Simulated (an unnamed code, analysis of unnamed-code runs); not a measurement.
# H centre (neutral interstitial F) in BaF2: hyperfine coupling against experiment

Aim: the hyperfine coupling of the H centre (neutral interstitial F) in BaF2, to be set beside the measurement. Set-up: HSE06 on PBE structures, 96-site cell, PBE lattice, 420 eV, k: 2x2x2 shifted 0.5 0.5 0.5 then the zone centre alone. The model is a cell of 96 host atoms with 1 F put in. The isotropic coupling follows from the spin density at the nucleus, the nuclear g-factor and the total spin. Exact exchange opens the gap, stiffens bonds and lessens the self-interaction error, at many times the cost.

Measured beforehand: 19F on the interstitial side, contact part, printed as 265 G: 742.7 MHz, by EPR (spin resonance) (quoted in “Geometry and charge distribution of H centres in the fluorite structure”, 1981, S Parker, K S Song, C R A Catlow and A M Stoneham, quoting earlier work (1974)). 19F on the lattice side, contact part, printed as 246 G: 689.4 MHz, by EPR (spin resonance) (quoted in “Geometry and charge distribution of H centres in the fluorite structure”, 1981, S Parker, K S Song, C R A Catlow and A M Stoneham, quoting earlier work (1974)). The calculation is set beside it at the end.

Main program and level: unnamed code; plane-wave PAW DFT, PBE; relaxation of all atoms of a defect supercell.

## 1. Starting point

The cell holds 97 atoms: 32 Ba and 65 F. Its edges and angles: a = 12.492 Å, b = 12.492 Å, c = 12.492 Å, α = 90.0°, β = 90.0°, γ = 90.0°. It derives from BaF2 (space group Fm-3m). Nearest the centre at fractional (0.338, 0.338, 0.338): F97 at 0.81 Å, F12 at 1.16 Å, Ba27 at 2.55 Å, Ba16 at 2.55 Å, Ba50 at 2.55 Å, F6 at 2.74 Å, F7 at 2.74 Å, F8 at 2.74 Å.

The host's primitive cell comes from a first run (plane-wave PAW DFT, PBE; relaxation of the host's cell and atoms): vectors of 4.417, 4.417 and 4.417 Å. That is 20.31 Å³ an atom, 2.2 % over the diffraction cell's volume. The supercell is built on it.

## 2. Relaxation, charge 0

Every later number rests on the structure around the defect, so the atoms are relaxed at the host's lattice first.

The input, relax/input.yaml:

```yaml
relax:
  f_tol: 0.02
  max_steps: 80
  escape_saddle: false
crystal:
  lattice:
    - [12.49198254, 0.0, 0.0]
    - [0.0, 12.49198254, 0.0]
    - [0.0, 0.0, 12.49198254]
  atoms:
    - { symbol: Ba, position: [0.0, 0.0, 0.0] }
    - { symbol: Ba, position: [0.0, 0.25, 0.25] }
    - { symbol: Ba, position: [0.25, 0.0, 0.25] }
    - { symbol: Ba, position: [0.25, 0.25, 0.0] }
    - { symbol: F, position: [0.125, 0.125, 0.125] }
    - { symbol: F, position: [0.125, 0.375, 0.375] }
    - { symbol: F, position: [0.375, 0.125, 0.375] }
    - { symbol: F, position: [0.375, 0.375, 0.125] }
    - { symbol: F, position: [0.125, 0.125, 0.375] }
    - { symbol: F, position: [0.125, 0.375, 0.125] }
    - { symbol: F, position: [0.375, 0.125, 0.125] }
    - { symbol: F, position: [0.391178377, 0.391178377, 0.391178377] }
[... 3 atom lines left out ...]
    - { symbol: Ba, position: [0.25, 0.25, 0.5] }
    - { symbol: F, position: [0.125, 0.125, 0.625] }
[... 2 atom lines left out ...]
    - { symbol: F, position: [0.375, 0.375, 0.625] }
[... 1 atom line left out ...]
    - { symbol: F, position: [0.125, 0.375, 0.625] }
    - { symbol: F, position: [0.375, 0.125, 0.625] }
    - { symbol: F, position: [0.375, 0.375, 0.875] }
[... 2 atom lines left out ...]
    - { symbol: Ba, position: [0.25, 0.5, 0.25] }
[... 1 atom line left out ...]
    - { symbol: F, position: [0.125, 0.625, 0.125] }
[... 1 atom line left out ...]
    - { symbol: F, position: [0.375, 0.625, 0.375] }
[... 1 atom line left out ...]
    - { symbol: F, position: [0.125, 0.625, 0.375] }
[... 1 atom line left out ...]
    - { symbol: F, position: [0.375, 0.625, 0.125] }
[... 1 atom line left out ...]
    - { symbol: Ba, position: [0.0, 0.5, 0.5] }
[... 1 atom line left out ...]
    - { symbol: Ba, position: [0.25, 0.5, 0.75] }
    - { symbol: Ba, position: [0.25, 0.75, 0.5] }
    - { symbol: F, position: [0.125, 0.625, 0.625] }
[... 5 atom lines left out ...]
    - { symbol: F, position: [0.375, 0.625, 0.625] }
[... 2 atom lines left out ...]
    - { symbol: Ba, position: [0.5, 0.25, 0.25] }
[... 2 atom lines left out ...]
    - { symbol: F, position: [0.625, 0.125, 0.125] }
    - { symbol: F, position: [0.625, 0.375, 0.375] }
[... 2 atom lines left out ...]
    - { symbol: F, position: [0.625, 0.125, 0.375] }
    - { symbol: F, position: [0.625, 0.375, 0.125] }
[... 1 atom line left out ...]
    - { symbol: F, position: [0.875, 0.375, 0.375] }
    - { symbol: Ba, position: [0.5, 0.0, 0.5] }
    - { symbol: Ba, position: [0.5, 0.25, 0.75] }
[... 1 atom line left out ...]
    - { symbol: Ba, position: [0.75, 0.25, 0.5] }
    - { symbol: F, position: [0.625, 0.125, 0.625] }
[... 4 atom lines left out ...]
    - { symbol: F, position: [0.625, 0.375, 0.625] }
[... 2 atom lines left out ...]
    - { symbol: Ba, position: [0.5, 0.5, 0.0] }
    - { symbol: Ba, position: [0.5, 0.75, 0.25] }
    - { symbol: Ba, position: [0.75, 0.5, 0.25] }
[... 1 atom line left out ...]
    - { symbol: F, position: [0.625, 0.625, 0.125] }
[... 3 atom lines left out ...]
    - { symbol: F, position: [0.625, 0.625, 0.375] }
[... 3 atom lines left out ...]
    - { symbol: Ba, position: [0.5, 0.5, 0.5] }
[... 11 atom lines left out ...]
    - { symbol: F, position: [0.300504, 0.300504, 0.300504] }
basis:
  ecutwfc: 420
  xc_grid: 2
hamiltonian:
  xc: pbe
kpoints:
  mp_grid: { grid: [2, 2, 2], shift: [0.5, 0.5, 0.5] }
magnetization:
  spin_polarized: true
  initial_magnetization: 1
  spin_locking: { lock_magnetization: hard }
scf:
  occupations: { method: fermi_dirac, width: 0.01 }
  max_iter: 120
output:
  forces: true
checkpoint:
  write: "../relax.run"
  compress: false
  write_wavefunctions: true
  write_every: 100000
```

Command:

```
dft run input.yaml --threads 4 --pin off --max-ram 14131MiB --backend cpu --events-out ev --progress --plain --runs-dir out
```

Numbers of over 12 decimals in the logs are rounded to 6 here.

What it wrote:

```text
[... repeated set-up lines and file paths are left out, and long positions are rounded to six places ...]
Engine: dft, aarch64-unknown-linux-gnu
Pseudopotentials: kind: paw
Pseudopotential: Ba, paw, valence charge 10, recommended cutoff 420 eV (normal), Ba.paw
Pseudopotential: F, paw, valence charge 7, recommended cutoff 420 eV (normal), F.paw
Functional definition: PBE
  parameter kappa = 0.804
  parameter beta = 0.066725
  exchange = pbe_x(kappa = kappa, mu = beta*pi^2/3)
  correlation = pbe_c(beta = beta)
Crystal: 97 atoms, lattice volume = 1949.369 Å³
Basis set: ecut = 420 eV, 38089 PW (Γ), exchange–correlation on 180×180×180 points (8 copies of the dense FFT grid, shifted against one another)
Bands: 485, of which v1, the nominal top of the filled ones, is band 388 counted from 1 (387 counted from 0)
Symmetry: 6 space group operations
Space group: R3m (ITA 160), of the structure as read, at distance tolerance 1.2e-4 Å
Magnetic group: BNS 160.65 (UNI 1295), of the structure as read, at distance tolerance 1.2e-4 Å
k-points: 2 of 8 (time reversal used)
Non-local potential: Ba, projectors of the file, l = 0: 3, l = 1: 2, l = 2: 2, l = 3: 2
Non-local potential: F, projectors of the file, l = 0: 2, l = 1: 2, l = 2: 1
PAW form: soft (Blöchl's): semilocal exchange-correlation on the pseudo side does not see the compensation charge
PAW one-centre angular grid: Ba, 194 points (default); XC on 64 Gauss nodes
PAW one-centre angular grid: F, 110 points (default); XC on 64 Gauss nodes
Initial density: superposition of atomic densities (chi_scale 0.1, normalization cell, long waves kept (reshape's long-wave potential 0.34 eV rms))
Starting moments: Σ|m| = 1 μB on 97 of 97 sites
Initial wavefunctions: pseudopotential atomic-orbital guess
Functional: x = pbe(κ = 0.804, μ = 0.219515), c = pbe(β = 0.066725)
SCF iter   1: F=—  HF=-243216.969288 eV  |F-HF|=—  |Δ(HF+E_count)|=         —  Δρ=7.26e-2 (↑7.04e-2 ↓7.26e-2)  dr2=3.66e2  dr2_m=8.23e-1  M=1.000 μB ∫|m|=1.155 μB  β_m=0.30  ethr=3.10e-3  ⟨swp⟩=7.2  Hψ=9499  notcnv=0  defer=280
preconditioner: auto → Resta (q_TF=auto, 2.340 Å⁻¹)  ε∞=4.7  [insulator: Δε(μ)=0.310 eV  Ē_g=10.614 eV  σ=0.010 eV  W_gap=1.00  n_scr=436 (ndim 8)  ℏωp=20.3 eV  f_vac=0.000  D(μ)=0.00/eV (n_scr^D=0)  ε∞_Penn≈4.7]
spin=Collinear: Resta preconditioning applied to the charge; magnetization (m = ρ↑ − ρ↓) channel mixes plain (no charge-response kernel on spin).
SCF iter   2: F=—  HF=-243139.235158 eV  |F-HF|=—  |Δ(HF+E_count)|=    7.77e1  Δρ=2.08e-2 (↑1.88e-2 ↓2.08e-2)  dr2=5.35e1  dr2_m=7.09e-1  M=1.000 μB ∫|m|=1.112 μB  β_m=0.35  ethr=3.10e-3  ⟨swp⟩=4.2  Hψ=4551  notcnv=0  defer=346
SCF iter   3: F=—  HF=-243127.466793 eV  |F-HF|=—  |Δ(HF+E_count)|=    1.18e1  Δρ=1.16e-2 (↑1.07e-2 ↓1.16e-2)  dr2=1.93e1  dr2_m=2.73e-1  M=1.000 μB ∫|m|=1.099 μB  β_m=0.68  ethr=3.10e-3  ⟨swp⟩=3.0  Hψ=3048  notcnv=0  defer=372
SCF iter   4: F=—  HF=-243122.018248 eV  |F-HF|=—  |Δ(HF+E_count)|=    5.45e0  Δρ=1.42e-2 (↑5.09e-3 ↓1.42e-2)  dr2=5.21e0  dr2_m=5.20e-1  M=1.000 μB ∫|m|=1.114 μB  β_m=0.58  ethr=2.49e-3  ⟨swp⟩=4.5  Hψ=3836  notcnv=0  defer=372
SCF iter   5: F=—  HF=-243121.434654 eV  |F-HF|=—  |Δ(HF+E_count)|=   5.84e-1  Δρ=3.10e-3 (↑2.52e-3 ↓3.10e-3)  dr2=6.34e-1  dr2_m=9.47e-3  M=1.000 μB ∫|m|=1.098 μB  β_m=0.70  ethr=6.72e-4  ⟨swp⟩=3.0  Hψ=3742  notcnv=0  defer=372
SCF iter   6: F=—  HF=-243121.765882 eV  |F-HF|=—  |Δ(HF+E_count)|=   3.31e-1  Δρ=1.34e-3 (↑1.17e-3 ↓1.34e-3)  dr2=1.21e-1  dr2_m=8.05e-4  M=1.000 μB ∫|m|=1.100 μB  β_m=0.72  ethr=8.18e-5  ⟨swp⟩=4.0  Hψ=3762  notcnv=0  defer=372
SCF iter   7: F=—  HF=-243121.862227 eV  |F-HF|=—  |Δ(HF+E_count)|=   9.63e-2  Δρ=8.66e-4 (↑5.83e-4 ↓8.66e-4)  dr2=3.11e-2  dr2_m=1.02e-3  M=1.000 μB ∫|m|=1.097 μB  β_m=0.68  ethr=1.56e-5  ⟨swp⟩=5.2  Hψ=3955  notcnv=0  defer=372
SCF iter   8: F=—  HF=-243121.892392 eV  |F-HF|=—  |Δ(HF+E_count)|=   3.02e-2  Δρ=2.31e-4 (↑1.71e-4 ↓2.31e-4)  dr2=2.64e-3  dr2_m=7.18e-5  M=1.000 μB ∫|m|=1.098 μB  β_m=0.81  ethr=4.01e-6  ⟨swp⟩=4.0  Hψ=3826  notcnv=0  defer=372
SCF iter   9: F=—  HF=-243121.901037 eV  |F-HF|=—  |Δ(HF+E_count)|=   8.65e-3  Δρ=2.18e-4 (↑1.42e-4 ↓2.18e-4)  dr2=1.71e-3  dr2_m=5.76e-5  M=1.000 μB ∫|m|=1.098 μB  β_m=0.65  ethr=3.40e-7  ⟨swp⟩=3.0  Hψ=3152  notcnv=0  defer=372
SCF iter  10: F=—  HF=-243121.901344 eV  |F-HF|=—  |Δ(HF+E_count)|=   3.06e-4  Δρ=2.97e-5 (↑2.33e-5 ↓2.97e-5)  dr2=3.59e-5  dr2_m=1.52e-6  M=1.000 μB ∫|m|=1.098 μB  β_m=0.80  ethr=2.20e-7  ⟨swp⟩=2.0  Hψ=3008  notcnv=0  defer=372
SCF iter  11: F=—  HF=-243121.901529 eV  |F-HF|=—  |Δ(HF+E_count)|=   1.85e-4  Δρ=1.72e-5 (↑1.53e-5 ↓1.72e-5)  dr2=1.29e-5  dr2_m=1.50e-7  M=1.000 μB ∫|m|=1.098 μB  β_m=0.74  ethr=1.29e-9  ⟨swp⟩=4.0  Hψ=5558  notcnv=0
SCF iter  12: F=-243121.901544 eV  HF=-243121.901543 eV  |F-HF|=1.42e-6  |Δ(HF+E_count)|=   1.37e-5  Δρ=9.95e-6 (↑7.20e-6 ↓9.95e-6)  dr2=3.64e-6  dr2_m=1.65e-7  M=1.000 μB ∫|m|=1.098 μB  ethr=1.29e-9  ⟨swp⟩=3.5  Hψ=4932  notcnv=0
SCF 1 converged in 12 iterations: F = -243121.901544 eV  dr2 = 3.64e-6
  greatest PAW one-centre occupation: 0.955 electrons in one spin orbital (limit 2), on the Ba atom at site 84 (counted from 0), in its partial waves of l = 0
relax step   1: F+E_penalty+E_count = -243121.90154404 eV  Δ(F+E_penalty+E_count) = +0.000e0 eV  max|allowed force component| = 8.416e-1 eV/Å  Δτ_max = 0.0000 Å  (12 SCF iters, dr2 threshold 1.00e-5 eV, accepted)
[... the SCF cycles and remarks between the steps are left out from here to the last step ...]
relax step   2: F+E_penalty+E_count = -243122.08188843 eV  Δ(F+E_penalty+E_count) = -1.803e-1 eV  max|allowed force component| = 4.141e-1 eV/Å  Δτ_max = 0.1997 Å  (8 SCF iters, dr2 threshold 4.43e-5 eV, accepted)
relax step   3: F+E_penalty+E_count = -243122.29617691 eV  Δ(F+E_penalty+E_count) = -2.143e-1 eV  max|allowed force component| = 7.034e-2 eV/Å  Δτ_max = 0.2000 Å  (9 SCF iters, dr2 threshold 1.07e-5 eV, accepted)
relax step   4: F+E_penalty+E_count = -243122.31478283 eV  Δ(F+E_penalty+E_count) = -1.861e-2 eV  max|allowed force component| = 4.608e-2 eV/Å  Δτ_max = 0.1295 Å  (11 SCF iters, accepted)
relax step   5: F+E_penalty+E_count = -243122.31798110 eV  Δ(F+E_penalty+E_count) = -3.198e-3 eV  max|allowed force component| = 6.076e-2 eV/Å  Δτ_max = 0.0714 Å  (10 SCF iters, accepted)
relax step   6: F+E_penalty+E_count = -243122.32185254 eV  Δ(F+E_penalty+E_count) = -3.871e-3 eV  max|allowed force component| = 1.343e-2 eV/Å  Δτ_max = 0.0271 Å  (7 SCF iters, dr2 threshold 1.58e-6 eV, accepted)
iter 1 solved again at ethr=6.71e-11 eV; its pass at ethr=3.10e-3 eV (dr2=5.20e-7 eV) is discarded
SCF iter   1: F=—  HF=-243122.321853 eV  |F-HF|=—  |Δ(HF+E_count)|=         —  Δρ=3.12e-6 (↑2.18e-6 ↓3.12e-6)  dr2=5.20e-7  dr2_m=2.85e-8  M=1.000 μB ∫|m|=1.099 μB  β_m=0.30  ethr=6.71e-11  ⟨swp⟩=1.0  Hψ=5384  notcnv=0  defer=372
SCF iter   2: F=—  HF=-243122.321853 eV  |F-HF|=—  |Δ(HF+E_count)|=   4.86e-8  Δρ=1.81e-6 (↑1.52e-6 ↓1.81e-6)  dr2=2.23e-7  dr2_m=1.23e-8  M=1.000 μB ∫|m|=1.099 μB  β_m=0.49  ethr=6.71e-11  ⟨swp⟩=2.0  Hψ=2612  notcnv=0  defer=372
SCF iter   3: F=—  HF=-243122.321853 eV  |F-HF|=—  |Δ(HF+E_count)|=   1.21e-7  Δρ=1.89e-6 (↑8.60e-7 ↓1.89e-6)  dr2=1.06e-7  dr2_m=1.38e-8  M=1.000 μB ∫|m|=1.099 μB  β_m=0.50  ethr=1.29e-11  ⟨swp⟩=3.0  Hψ=5056  notcnv=0
SCF iter   4: F=-243122.321853 eV  HF=-243122.321853 eV  |F-HF|=1.23e-8  |Δ(HF+E_count)|=   4.16e-8  Δρ=9.03e-7 (↑4.76e-7 ↓9.03e-7)  dr2=2.67e-8  dr2_m=1.81e-9  M=1.000 μB ∫|m|=1.099 μB  ethr=1.29e-11  ⟨swp⟩=3.5  Hψ=4934  notcnv=0
SCF 7 converged in 4 iterations: F = -243122.321853 eV  dr2 = 2.67e-8
relax step   7: F+E_penalty+E_count = -243122.32185275 eV  Δ(F+E_penalty+E_count) = -2.080e-7 eV  max|allowed force component| = 1.338e-2 eV/Å  Δτ_max = 0.0000 Å  (4 SCF iters, accepted)
NSCF: frozen V_eff on 2 k-points
the band table was solved once a step of the walk had ended and its energy, with any forces and stress, was formed, with the checks that follow a solve (7342 applications of the Hamiltonian). They found nothing against the state; [...]
SCF converged after 4 iterations
Magnetization: 1.0000 μB (388.0000 up, 387.0000 down)
Absolute magnetization: 1.1010 μB (∫|ρ↑−ρ↓|, with the PAW one-centre terms)
Spin contamination: 0.0023 ħ² per cell (⟨S²⟩ above its minimum at these occupations)
Per-site moments (μB) at R_I (Å): [(0.000393911, 1.114765), (-0.000214879, 1.111439), (-0.000214879, 1.111439), [... 94 left out ...]
Free energy (F): -243122.321853 eV
Harris-Foulkes:  -243122.321853 eV  (|F-HF|=1.23e-8)
Internal energy: -243122.321853 eV  (E = F + TS)
E sigma→0 (E₀):  -243122.321853 eV
Entropy (-TS):   -0.000000 eV (-0.000 meV/atom)
Fermi energy:    3.221285 (↑ 6.542601, ↓ 3.221010) eV
--- Per-component energies (eV) ---
  E_band       = -3423.047093
  E_kinetic    = 18861.613110
  E_local      = -50671.634754  (includes V_loc(G=0)·N_el)
  E_nonlocal   = 6584.680933
  E_hartree    = 19150.505929
  E_xc         = -10635.228036
  E_vxc        = -11074.050481  (∫ρ·V_xc dr)
  E_paw        = -180247.849377  (= ΣΔE_a)
  E_vpaw       = -5424.802762  (= ΣTr[D̂ρ^β])
  E_aug_tail   = 0.133762  (compensation charges beyond the density's cutoff)
  E_ewald      = -46164.543418
  E_smearing   = -0.000000  (= −TS)
  E_closure    = 0.000000  (closes the sum)
  Σ components = -243122.321853   (vs F -243122.321853, Δ=0.00e0)
--- Forces (eV/Å), atoms counted from 1 ---
  atom   1  Ba    -0.00174450    -0.00174450    -0.00174450
  atom   2  Ba    -0.01025776    -0.00609921    -0.00609921
  [... 3 atoms left out ...]
  atom   6  F      0.01338398    -0.00530628    -0.00530628
  atom   7  F     -0.00530628     0.01338398    -0.00530628
  atom   8  F     -0.00530628    -0.00530628     0.01338398
  [... 3 atoms left out ...]
  atom  12  F      0.00218785     0.00218785     0.00218785
  [... 3 atoms left out ...]
  atom  16  Ba    -0.00785287    -0.00785287     0.01243307
  [... 3 atoms left out ...]
  atom  20  F      0.00572289     0.00572289    -0.00598023
  [... 6 atoms left out ...]
  atom  27  Ba    -0.00785287     0.01243307    -0.00785287
  [... 22 atoms left out ...]
  atom  50  Ba     0.01243307    -0.00785287    -0.00785287
  [... 34 atoms left out ...]
  atom  85  Ba     0.00486800     0.00486800     0.00486800
  [... 11 atoms left out ...]
  atom  97  F     -0.00010487    -0.00010487    -0.00010487
  max |Σ_I F_I| component: 2.52e-5 eV/Å
--- Band table (eV) ---
  k-point 0 ↑: bands = ["-20.0796", "-20.0297", "-19.9825", "-19.9825", [... 477 left out ...] "12.8919", "12.9256", "12.9256", "12.9774"]
  k-point 1 ↑: bands = ["-20.0804", "-20.0209", "-20.0031", "-19.9823", [... 477 left out ...] "12.9017", "12.9104", "12.9213", "12.9877"]
  [... further k-points left out ...]
--- Relaxed structure (7 steps of the walk, 7 accepted, 0 SCFs on fresh bases) ---
  F+E_penalty+E_count = -243122.32185275 eV   max|allowed force component| = 1.338e-2 eV/Å
  atoms:
    - { symbol: Ba, position: [0.001469, 0.001469, 0.001469] }
    - { symbol: Ba, position: [0.002135, 0.252138, 0.252138] }
    [... 3 atoms left out ...]
    - { symbol: F, position: [0.116310, 0.381533, 0.381533] }
    - { symbol: F, position: [0.381533, 0.116310, 0.381533] }
    - { symbol: F, position: [0.381533, 0.381533, 0.116310] }
    [... 3 atoms left out ...]
    - { symbol: F, position: [0.374748, 0.374748, 0.374748] }
    [... 3 atoms left out ...]
    - { symbol: Ba, position: [0.246296, 0.246296, 0.500309] }
    [... 3 atoms left out ...]
    - { symbol: F, position: [0.375245, 0.375245, 0.619647] }
    [... 6 atoms left out ...]
    - { symbol: Ba, position: [0.246296, 0.500309, 0.246296] }
    [... 22 atoms left out ...]
    - { symbol: Ba, position: [0.500309, 0.246296, 0.246296] }
    [... 34 atoms left out ...]
    - { symbol: Ba, position: [0.503520, 0.503520, 0.503520] }
    [... 11 atoms left out ...]
    - { symbol: F, position: [0.278377, 0.278377, 0.278377] }
```

Run time: 33 min. Hardware: 4 threads of Arm Neoverse V1, shared host; peak memory 10 GiB; 2.2 h of CPU time.

(Part 1 of 2 ends here.)

[Logs are printed without paths, hosts, clocks, repeated set-up lines and the standing remarks that a program may print on its own settings, such as how far it seeks lower states.]

[Hosts, paths, dates, database ids (printed as entryN), source tags and the programs' standing remarks are cut or masked in the printed files.]

[For some hosts the program warned that the k-mesh of the response run may be too coarse for force constants and the static dielectric constant; such warnings are not shown here.]
